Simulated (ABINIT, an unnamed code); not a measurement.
# Do two plane-wave codes agree on Na3OBr (Pm-3m)?, part 2 of 2

At matched settings, how closely do two programs agree for Na3OBr (Pm-3m)?

ABINIT 10.8.3 and the unnamed code; PBEsol and many-body steps on it, plane waves. Known limits of the many-body steps: not at the basis limit; no spin-orbit coupling; coarse k mesh.

So far. Step 3 (Screening, 2×2×2 mesh, 81 bands, screening to 114.3 eV): Local fields lower ε∞ by 10 %. On a Γ-centred mesh this coarse the value itself is usually too large, while a short band sum pulls it down. Step 4 (ABINIT, norm-conserving, Godby-Needs plasmon pole): The gap on the mesh goes from 1.96 eV to 3.26 eV, a correction of +1.30 eV.

### 6. ABINIT, norm-conserving, contour deformation

This step: G0W0 on PBEsol, plane waves, norm-conserving pseudopotentials.

The input, run.abi:

```
acell 3*1.0 Angstrom
rprim 
  4.533130000000 0.000000000000 0.000000000000
  0.000000000000 4.533130000000 0.000000000000
  0.000000000000 0.000000000000 4.533130000000
ntypat 3
znucl 11 35 8
natom 5
typat 1 1 1 2 3
xred 
  0.000000000000 0.500000000000 0.500000000000
  0.500000000000 0.000000000000 0.500000000000
  0.500000000000 0.500000000000 0.000000000000
  0.000000000000 0.000000000000 0.000000000000
  0.500000000000 0.500000000000 0.500000000000
pp_dirpath "pseudos"
pseudos "Na.upf, Br.upf, O.upf"
ecut 38
ngkpt 2 2 2
nshiftk 1
shiftk 0 0 0
kptopt 1
chksymbreak 0
istwfk *1
occopt 1
irdwfk 1
optdriver 4
nband 81
gwcalctyp 2
ecutsigx 38
symsigma 1
nkptgw 1
kptgw 
  0.0000000000 0.0000000000 0.0000000000
bdgw 
  18 23
ecuteps 4.2
irdscr 1
indata_prefix "in"
outdata_prefix "out"
tmpdata_prefix "tmp"
```

On the command line:

```bash
$ OMP_NUM_THREADS=1 mpirun -n 4 abinit run.abi > log
```

Numbers of over 12 decimals in the logs are rounded to 6 here.

Log:

```text
.Version 10.8.3 of ABINIT. v10.8.2 released Aug 2026.

 Symmetries : space group Pm -3 m (#221); Bravais cP (primitive cubic)
[... echo of the input left out ...]
== DATASET  1 ==================================================================
-   mpi_nproc: 4, omp_nthreads: 1 (-1 if OMP is not activated)

--- !DatasetInfo
iteration_state: {dtset: 1, }
dimensions: {natom: 5, nkpt: 4, mband: 81, nsppol: 1, nspinor: 1, nspden: 1, mpw: 7088, }
cutoff_energies: {ecut:  38.0, pawecutdg:  -1.0, }
electrons: {nelect:   4.00000000E+01, charge:   0.00000000E+00, occopt:   1.00000000E+00, tsmear:   1.00000000E-02, }

 SIGMA: Calculation of the GW corrections

 Based on a program developped by R.W. Godby, V. Olevano, G. Onida, and L. Reining.
 Incorporated in ABINIT by V. Olevano, G.-M. Rignanese, and M. Torrent.
.Using double precision arithmetic ; gwpc =  8

[... cell and pseudopotentials left out ...]
--------------------------------------------------------------------------------

 ==== K-mesh for the wavefunctions ====
 Number of points in the irreducible wedge :     4
[... list of points left out ...]
 Together with 48 symmetry operations and time-reversal symmetry
 yields     8 points in the full Brillouin Zone.

 ==== Q-mesh for screening function ====
 Number of points in the irreducible wedge :     4
[... list of points left out ...]
 Together with 48 symmetry operations and time-reversal symmetry
 yields     8 points in the full Brillouin Zone.

 vcoul_init : cutoff-mode = AUXILIARY_FUNCTION
 q-points for optical limit:   1
     1)      0.000010    0.000020    0.000030
 setmesh: FFT mesh size selected  =    48x   48x   48
          total number of points  =       110592

 Number of electrons calculated from density =   40.0000; Expected =   40.0000
[...]
number of symmetry operations                      48
 number of k-points in BZ                            8
 number of q-points in BZ                            8
 number of frequencies for dSigma/dE                 9
 frequency step for dSigma/dE [eV]                0.25
 number of omega for Sigma on real axis              0
 max omega for Sigma on real axis  [eV]           0.00
 zcut for avoiding poles [eV]                     0.10

 EPSILON^-1 parameters (SCR file):
 dimension of the eps^-1 matrix on file            251
 dimension of the eps^-1 matrix used               251
 number of plane-waves for wavefunctions          7075
 number of bands                                    81
 number of q-points in IBZ                           4
 number of frequencies                              24
 number of real frequencies                         16
 number of imag frequencies                          8

 matrix elements of self-energy operator (all in [eV])

 Perturbative Calculation

--- !SelfEnergy_ee
iteration_state: {dtset: 1, }
kpoint     : [   0.000,    0.000,    0.000, ]
spin       : 1
KS_gap     :    1.960
QP_gap     :    3.352
Delta_QP_KS:    1.392
data: !SigmaeeData |
     Band     E0 <VxcDFT>   SigX SigC(E0)      Z dSigC/dE  Sig(E)    E-E0       E
       18   1.551 -17.848 -23.042   4.619   0.753  -0.327 -18.281  -0.434   1.117
       18   0.000   0.000   0.000   0.000   0.000   0.000   0.000   0.000   0.000
       19   1.551 -17.848 -23.042   4.619   0.753  -0.327 -18.281  -0.434   1.117
[...]
23   6.438  -7.179  -2.942  -3.208   0.897  -0.115  -6.256   0.923   7.361
       23   0.000   0.000   0.000  -0.001   0.000   0.000  -0.001  -0.001  -0.001

== END DATASET(S) ==============================================================
================================================================================

 -outvars: echo values of variables after computation  --------
           etotal      0.0000000000E+00
            nband          81
             nkpt           4
          spgroup         221
 [... the other variables as echoed above ...]

 Calculation completed.
```

Numbers from this step:

```
G0W0 gap on the points computed              : 3.352 eV
starting gap on the mesh                     : 1.960 eV
k of the valence top                         : 0, 0, 0
k of the conduction bottom                   : 0, 0, 0
Z at the valence top                         : 0.753
Z at the conduction bottom                   : 0.903
least direct G0W0 gap on the computed points : 3.352 eV
```

Against G0W0 in ABINIT (2×2×2 mesh, 81 bands, screening to 114.3 eV, Godby-Needs plasmon pole), the gap moves by +0.092 eV.

### 7. The unnamed code, norm-conserving, Godby-Needs plasmon pole

This step: unnamed code; G0W0 on PBEsol, plane waves, norm-conserving pseudopotentials.

Now the one-shot GW correction: screening in the RPA, then the self-energy of the levels asked for.

The input, input.yaml:

```yaml
crystal:
  lattice:
    - [4.53313, 0.0, 0.0]
    - [0.0, 4.53313, 0.0]
    - [0.0, 0.0, 4.53313]
  atoms:
    - { symbol: Na, position: [0.0, 0.5, 0.5] }
    - { symbol: Na, position: [0.5, 0.0, 0.5] }
    - { symbol: Na, position: [0.5, 0.5, 0.0] }
    - { symbol: Br, position: [0.0, 0.0, 0.0] }
    - { symbol: O, position: [0.5, 0.5, 0.5] }
kpoints:
  mp_grid: { grid: [2, 2, 2] }
hamiltonian:
  xc: pbesol
  pseudopotentials: { kind: nc, accuracy: standard }
scf:
  occupations: { method: fixed }
gw:
  n_empty_bands: 61
  ecut_chi: 114.29
  qp_bands: [v2, c2]
  qp_kpoints: [[0.0, 0.0, 0.0]]
  screening: { model: godby_needs }
  pair_densities: pseudo
  plasmon_pole_fit_frequency: 24.3327
basis:
  ecutwfc: 1034.03
```

On the command line:

```bash
$ dft run input.yaml --threads 4 --pin off --max-ram 7372MiB --backend cpu --events-out ev --progress --plain --runs-dir out
```

Log:

```text
Warning: basis.ecutwfc = 1034.03 eV is below the records' recommended 1197.300995 eV, and the density's cutoff is lower with it unless basis.ecutrho_ratio is high enough to keep the records' density cutoff: compare with a run at a higher cutoff
Engine: dft, aarch64-unknown-linux-gnu
Pseudopotentials: kind: nc
Pseudopotential: Na, nc, valence charge 9, recommended cutoff 1197.300995 eV (normal), Na.nc.paw (PseudoDojo's, or run here from an input of PseudoDojo's; its table is named by hamiltonian.pseudopotentials.accuracy)
Pseudopotential: Br, nc, valence charge 7, recommended cutoff 625.861884 eV (normal), Br.nc.paw (PseudoDojo's, or run here from an input of PseudoDojo's; its table is named by hamiltonian.pseudopotentials.accuracy)
Pseudopotential: O, nc, valence charge 6, recommended cutoff 1142.878222 eV (normal), O.nc.paw (PseudoDojo's, or run here from an input of PseudoDojo's; its table is named by hamiltonian.pseudopotentials.accuracy)
Functional definition: PBEsol
  exchange = pbesol_x
  correlation = pbesol_c
Crystal: 5 atoms, lattice volume = 93.153 Å³
Basis set: ecut = 1034.03 eV, 7075 PW (Γ)
Bands: 25, of which v1, the nominal top of the filled ones, is band 20 counted from 1 (19 counted from 0)
Symmetry: 48 space group operations
Space group: Pm-3m (ITA 221), of the structure as read, at distance tolerance 4.5e-5 Å
k-points: 4 of 8
Non-local potential: Na, projectors of the file, l = 0: 2, l = 1: 2
Non-local potential: Br, projectors of the file, l = 0: 2, l = 1: 2, l = 2: 2
Non-local potential: O, projectors of the file, l = 0: 2, l = 1: 2, l = 2: 1
Initial density: superposition of atomic densities (chi_scale 0.1, normalization cell, long waves kept (reshape's long-wave potential 0.00 eV rms))
Initial wavefunctions: pseudopotential atomic-orbital guess
Functional: x = pbesol(κ = 0.804, μ = 0.123457), c = pbesol(β = 0.046)
SCF iter   1: F=—  HF=-4608.753568 eV  |F-HF|=—  |Δ(HF+E_count)|=         —  Δρ=8.58e-2  dr2=5.90e0  ethr=3.10e-3  ⟨swp⟩=5.0  Hψ=368  notcnv=0  defer=9
preconditioner: auto → Resta (q_TF=auto, 2.370 Å⁻¹)  ε∞=3.1  [insulator: Δε(μ)=2.014 eV  Ē_g=10.683 eV  n_scr=18 (ndim 8)  ℏωp=15.4 eV  f_vac=0.000  ε∞_Penn≈3.1]
SCF iter   2: F=—  HF=-4606.482904 eV  |F-HF|=—  |Δ(HF+E_count)|=    2.27e0  Δρ=2.69e-2  dr2=1.15e0  ethr=3.10e-3  ⟨swp⟩=3.0  Hψ=234  notcnv=0  defer=9
SCF iter   3: F=—  HF=-4605.990556 eV  |F-HF|=—  |Δ(HF+E_count)|=   4.92e-1  Δρ=1.40e-2  dr2=1.58e-1  ethr=2.87e-3  ⟨swp⟩=3.5  Hψ=184  notcnv=0  defer=10
SCF iter   4: F=—  HF=-4605.972889 eV  |F-HF|=—  |Δ(HF+E_count)|=   1.77e-2  Δρ=1.09e-2  dr2=1.21e-1  ethr=3.94e-4  ⟨swp⟩=2.0  Hψ=174  notcnv=0  defer=10
SCF iter   5: F=—  HF=-4605.949291 eV  |F-HF|=—  |Δ(HF+E_count)|=   2.36e-2  Δρ=1.72e-3  dr2=1.28e-3  ethr=3.04e-4  ⟨swp⟩=2.2  Hψ=137  notcnv=0  defer=10
SCF iter   6: F=—  HF=-4605.950254 eV  |F-HF|=—  |Δ(HF+E_count)|=   9.63e-4  Δρ=2.54e-4  dr2=3.83e-5  ethr=3.21e-6  ⟨swp⟩=2.0  Hψ=179  notcnv=0  defer=10
SCF iter   7: F=—  HF=-4605.950285 eV  |F-HF|=—  |Δ(HF+E_count)|=   3.09e-5  Δρ=6.85e-5  dr2=3.32e-6  ethr=9.57e-8  ⟨swp⟩=2.5  Hψ=181  notcnv=0  defer=10
SCF iter   8: F=—  HF=-4605.950288 eV  |F-HF|=—  |Δ(HF+E_count)|=   3.15e-6  Δρ=1.21e-5  dr2=1.15e-7  ethr=8.29e-9  ⟨swp⟩=2.0  Hψ=124  notcnv=0  defer=10
SCF iter   9: F=-4605.950288 eV  HF=-4605.950288 eV  |F-HF|=3.07e-9  |Δ(HF+E_count)|=   1.11e-7  Δρ=3.41e-6  dr2=7.67e-9  ethr=2.50e-10  ⟨swp⟩=10.0  Hψ=441  notcnv=0
SCF 1 converged in 9 iterations: F = -4605.950288 eV  dr2 = 7.67e-9
NSCF: frozen V_eff on 4 k-points
G₀W₀ screening: q 1/4
[... further progress lines ...]
SCF converged after 9 iterations
Free energy (F): -4605.950288 eV
Harris-Foulkes:  -4605.950288 eV  (|F-HF|=3.07e-9)
Internal energy: -4605.950288 eV  (E = F + TS)
E sigma→0 (E₀):  -4605.950288 eV
Fermi energy:    3.530603 eV
--- Per-component energies (eV) ---
  E_band       = -633.840255
  E_kinetic    = 2691.732302
  E_local      = -4518.983433  (includes V_loc(G=0)·N_el)
  E_nonlocal   = -1219.604039
  E_hartree    = 1681.682726
  E_xc         = -806.953578
  E_vxc        = -950.349158  (∫ρ·V_xc dr)
  E_ewald      = -2433.824266
  E_smearing   = -0.000000  (= −TS)
  E_closure    = -0.000000  (closes the sum)
  Σ components = -4605.950288   (vs F -4605.950288, Δ=0.00e0)
--- Band table (eV) ---
  k-point 0: bands = [... 16 lower, 0.8522, 3.5306, 3.5306, 3.5306, 5.4884, 8.4210, 8.4210, 12.5925, ... 1 higher]
  k-point 1: bands = [... 16 lower, 0.9779, 2.7312, 3.3558, 3.3558, 7.7625, 9.0514, 9.4100, 11.3340, ... 1 higher]
  k-point 2: bands = [... 16 lower, 1.0422, 3.2609, 3.2609, 3.3982, 8.0346, 8.1190, 10.8054, 10.8054, ... 1 higher]
  k-point 3: bands = [... 16 lower, 0.3464, 2.8222, 2.8222, 2.8222, 9.5506, 9.5506, 9.5506, 11.4267, ... 1 higher]
--- G₀W₀: ω_p = 24.3327 eV, 8 q-points, 61 empty bands' worth ---
  eigenvalues of the whole cell's RPA ε∞ on this k-mesh (on a slab, of 1 + 4πα/V) = 4.4622, 4.4622, 4.4622; static W/v taken at q = 0 is 0.224104
  GN-PPA: 132638/553481 pairs with Re ω̃² < 0 across q-mesh
  bands read: the sum over 81 bands ends inside a degenerate multiplet in 2 slots, whose members it reads at an even weight; the widest, k=0: bands 80 to 82 (counted from 1) at 2/3 each
    ik  band        ε_KS         Σx   Σc(E_QP)       V_xc       Z   E_QP_lin       E_QP  E_QP is
     0    19      3.5306   -23.4668     5.0207   -17.8303  0.7335     2.9082     2.9148  root
     0    20      3.5306   -23.4668     5.0207   -17.8303  0.7335     2.9082     2.9148  root
     0    21      5.4884    -4.3420    -3.3649    -8.4101  0.8240     6.1958     6.1917  root
     0    22      8.4210    -2.9487    -3.5653    -7.1882  0.8261     9.1008     9.0953  root
```

Elapsed: 2.7 s, on 4 threads; peak memory 0.53 GiB.

In the SCF lines HF is the Harris–Foulkes energy and dr2 the Hartree energy of the density residual, in eV; the loop may stop once dr2 is under the threshold and the program's other checks hold. Hψ counts applications of the Hamiltonian.

This step gave:

```
G0W0 gap on the points computed : 3.277 eV
starting gap on the mesh        : 1.958 eV
Z at the valence top            : 0.7335
Z at the conduction bottom      : 0.8240
k of the valence top            : 0, 0, 0
k of the conduction bottom      : 0, 0, 0
gap by the linearised equation  : 3.288 eV
```

Against G0W0 in ABINIT (2×2×2 mesh, 81 bands, screening to 114.3 eV, Godby-Needs plasmon pole), the gap moves by +0.017 eV.

### 8. The unnamed code, PAW, contour deformation

This step: G0W0 on PBEsol, plane waves, PAW.

input.yaml, the sections that differ from step 7:

```yaml
hamiltonian:
  xc: pbesol
gw:
  n_empty_bands: 61
  ecut_chi: 114.29
  qp_bands: [v2, c2]
  qp_kpoints: [[0.0, 0.0, 0.0]]
  screening: { model: contour_deformation }
# crystal, kpoints, scf: as in step 7
# basis: removed
```

Log:

```text
[...]
Crystal: 5 atoms, lattice volume = 93.153 Å³
Basis set: ecut = 420 eV, 1839 PW (Γ)
Bands: 25, of which v1, the nominal top of the filled ones, is band 20 counted from 1 (19 counted from 0)
Symmetry: 48 space group operations
[...]
k-points: 4 of 8
[...]
SCF iter   1: F=—  HF=-7729.186804 eV  |F-HF|=—  |Δ(HF+E_count)|=         —  Δρ=5.81e-3  dr2=2.12e-2  ethr=1.77e-3  ⟨swp⟩=5.2  Hψ=356  notcnv=0  defer=9
[...]
SCF iter   7: F=-7729.180506 eV  HF=-7729.180506 eV  |F-HF|=9.66e-10  |Δ(HF+E_count)|=   2.11e-7  Δρ=1.85e-6  dr2=4.60e-9  ethr=2.50e-10  ⟨swp⟩=7.8  Hψ=381  notcnv=0
SCF 1 converged in 7 iterations: F = -7729.180506 eV  dr2 = 4.60e-9
[...]
NSCF: frozen V_eff on 4 k-points
G₀W₀ screening: q 1/4
[... further progress lines ...]
SCF converged after 7 iterations
Free energy (F): -7729.180506 eV
[...]
Internal energy: -7729.180506 eV  (E = F + TS)
E sigma→0 (E₀):  -7729.180506 eV
Fermi energy:    3.599853 eV
[...]
--- Band table (eV) ---
  k-point 0: bands = [... 16 lower, 0.9192, 3.5999, 3.5999, 3.5999, 5.5518, 8.4763, 8.4763, 12.6331, ... 1 higher]
  k-point 1: bands = [... 16 lower, 1.0445, 2.7971, 3.4239, 3.4239, 7.8273, 9.1087, 9.4746, 11.3980, ... 1 higher]
  k-point 2: bands = [... 16 lower, 1.1084, 3.3270, 3.3270, 3.4663, 8.0989, 8.1805, 10.8630, 10.8630, ... 1 higher]
  k-point 3: bands = [... 16 lower, 0.4131, 2.8863, 2.8863, 2.8863, 9.6116, 9.6116, 9.6116, 11.4929, ... 1 higher]
--- G₀W₀: contour deformation, 6 samples at zero and on the imaginary axis and 1 off it, 8 q-points, 61 empty bands' worth ---
[...]
0    19      3.5999   -24.3708     5.0712   -18.8008  0.6658     3.0868     3.1009  root
     0    20      3.5999   -24.3708     5.0712   -18.8008  0.6658     3.0868     3.1009  root
     0    21      5.5518    -5.4118    -3.4255    -9.5676  0.7627     6.3118     6.2821  root
     0    22      8.4763    -3.2605    -3.6305    -7.5317  0.7583     9.1407     9.1171  root
```

Run time: 1.6 s. Hardware: 4 threads; peak memory 0.34 GiB; 4.9 s of CPU time.

Numbers from this step:

| Item | Value |
| --- | --- |
| G0W0 gap on the points computed | 3.181 eV |
| starting gap on the mesh | 1.952 eV |
| Z at the valence top | 0.6658 |
| Z at the conduction bottom | 0.7627 |
| k of the valence top | 0, 0, 0 |
| k of the conduction bottom | 0, 0, 0 |
| gap by the linearised equation | 3.225 eV |

Against G0W0 in ABINIT (2×2×2 mesh, 81 bands, screening to 114.3 eV, contour deformation), the gap moves by −0.171 eV.

### 9. The unnamed code, norm-conserving, contour deformation

This step: G0W0 on PBEsol, plane waves, norm-conserving pseudopotentials.

Edit input.yaml of step 8 so:

```diff
@@ -15,2 +15,3 @@
   xc: pbesol
+  pseudopotentials: { kind: nc, accuracy: standard }
 scf:
@@ -23 +24,4 @@
   screening: { model: contour_deformation }
+  pair_densities: pseudo
+basis:
+  ecutwfc: 1034.03
```

Log:

```text
[...]
Crystal: 5 atoms, lattice volume = 93.153 Å³
Basis set: ecut = 1034.03 eV, 7075 PW (Γ)
Bands: 25, of which v1, the nominal top of the filled ones, is band 20 counted from 1 (19 counted from 0)
Symmetry: 48 space group operations
[...]
k-points: 4 of 8
[...]
k-point 3: bands = [... 16 lower, 0.3464, 2.8222, 2.8222, 2.8222, 9.5506, 9.5506, 9.5506, 11.4267, ... 1 higher]
[...]
0    19      3.5306   -23.4668     5.0888   -17.8303  0.6665     2.9655     2.9829  root
     0    20      3.5306   -23.4668     5.0888   -17.8303  0.6665     2.9655     2.9829  root
     0    21      5.4884    -4.3420    -3.4092    -8.4101  0.7629     6.1704     6.1474  root
     0    22      8.4210    -2.9487    -3.6103    -7.1882  0.7588     9.0727     9.0503  root
[key lines of the parts left out:]
SCF converged after 9 iterations
Free energy (F): -4605.950288 eV
Fermi energy:    3.530603 eV
```

The job ended after 2.9 s (4 threads; peak memory 0.53 GiB; 10 s of CPU time).

This step gave:

```yaml
g0w0_gap_on_the_points_computed: 3.165 eV
starting_gap_on_the_mesh: 1.958 eV
k_of_the_valence_top: 0, 0, 0
k_of_the_conduction_bottom: 0, 0, 0
gap_by_the_linearised_equation: 3.205 eV
```

Against G0W0 in ABINIT (2×2×2 mesh, 81 bands, screening to 114.3 eV, contour deformation), the gap moves by −0.187 eV.

### 10. The runs together

Times are wall times on the hardware named with each run, good to a factor of about two. A run's time includes the screening step that it read.

| run | mesh | bands | screening cutoff (eV) | DFT gap (eV) | gap on the mesh (eV) | direct (eV) | ε∞ used | time |
| --- | --- | --- | --- | --- | --- | --- | --- | --- |
| ABINIT, norm-conserving, Godby-Needs plasmon pole | 2×2×2 | 81 | 114.3 | 1.960 | 3.260 | 3.260 | 4.37 | - |
| ABINIT, norm-conserving, contour deformation | 2×2×2 | 81 | 114.3 | 1.960 | 3.352 | 3.352 | 4.45 | - |
| unnamed code, norm-conserving, Godby-Needs plasmon pole | 2×2×2 | 81 | 114.29 | 1.958 | 3.277 | - | 4.46 | 2.7 s |
| unnamed code, PAW, contour deformation | 2×2×2 | 81 | 114.29 | 1.952 | 3.181 | - | 4.49 | 1.6 s |
| unnamed code, norm-conserving, contour deformation | 2×2×2 | 81 | 114.29 | 1.958 | 3.165 | - | 4.46 | 2.9 s |

### 11. Outcome

| Item | Value |
| --- | --- |
| ABINIT, norm-conserving, Godby-Needs plasmon pole | 3.260 eV |
| ABINIT, norm-conserving, contour deformation | 3.352 eV |
| unnamed code, norm-conserving, Godby-Needs plasmon pole | 3.277 eV |
| unnamed code, PAW, contour deformation | 3.181 eV |
| unnamed code, norm-conserving, contour deformation | 3.165 eV |
| known limits | not at the basis limit; no spin-orbit coupling; coarse k mesh |

**Reading.** The unnamed code, norm-conserving, Godby-Needs plasmon pole lies +0.017 eV from ABINIT, norm-conserving, Godby-Needs plasmon pole; the starts differ by −0.002 eV and the shifts by +0.019 eV. The unnamed code solves the quasiparticle equation for its root while ABINIT linearises it; linearised, the unnamed code gives 3.288 eV, +0.028 eV from ABINIT. The unnamed code, PAW, contour deformation lies −0.171 eV from ABINIT, norm-conserving, contour deformation; the starts differ by −0.008 eV and the shifts by −0.163 eV. The unnamed code solves the quasiparticle equation for its root while ABINIT linearises it; linearised, the unnamed code gives 3.225 eV, −0.127 eV from ABINIT. The unnamed code, norm-conserving, contour deformation lies −0.187 eV from ABINIT, norm-conserving, contour deformation; the starts differ by −0.002 eV and the shifts by −0.186 eV. The unnamed code solves the quasiparticle equation for its root while ABINIT linearises it; linearised, the unnamed code gives 3.205 eV, −0.147 eV from ABINIT. Rows with PAW differ in potentials and in the treatment of core-valence exchange; only pairs with norm-conserving files and the same frequency model test the programs themselves. The unnamed code builds its density on the GW mesh itself and its time holds the whole chain; ABINIT read a density from a denser mesh. Bands and cutoff are finite, so the gap is not at the basis limit. The miss can reach some tenths of an eV and take either sign; the mesh is an error of its own. In the G0W0 runs levels were corrected at 1 k point alone, so a gap called «on the mesh» is the least over those, and an edge elsewhere would be missed. The 2×2×2 mesh is coarse for this cell (its supercell is 9 Å along the shortest edge). The RPA ε∞ on it, from the PBEsol start, is 4.46; such meshes misread the long-range screening, most where the gap is narrow. The many-body steps are scalar-relativistic: spin-orbit coupling is not in them.

[Paths, hosts, dates, memory and timing lines, banners, echoed tables and standing remarks are left out of the program output.]

[Logs are printed without paths, hosts, clocks, repeated set-up lines and the standing remarks that a program may print on its own settings, such as how far it seeks lower states.]

[Runs of the session that timed out or met a known fault of the program may be left out.]

[Hosts, paths, dates, database ids (printed as entryN), source tags and the programs' standing remarks are cut or masked in the printed files.]

[G0W0 gaps are taken among the corrected bands and points alone; a level outside them can change the order at an edge.]

[Where the unnamed code stands beside ABINIT at settings called matched, ABINIT's density can come from a denser mesh and the files from another edition; pairs whose starting gaps differed by over 0.03 eV were left out, so agreement reads better than it is.]
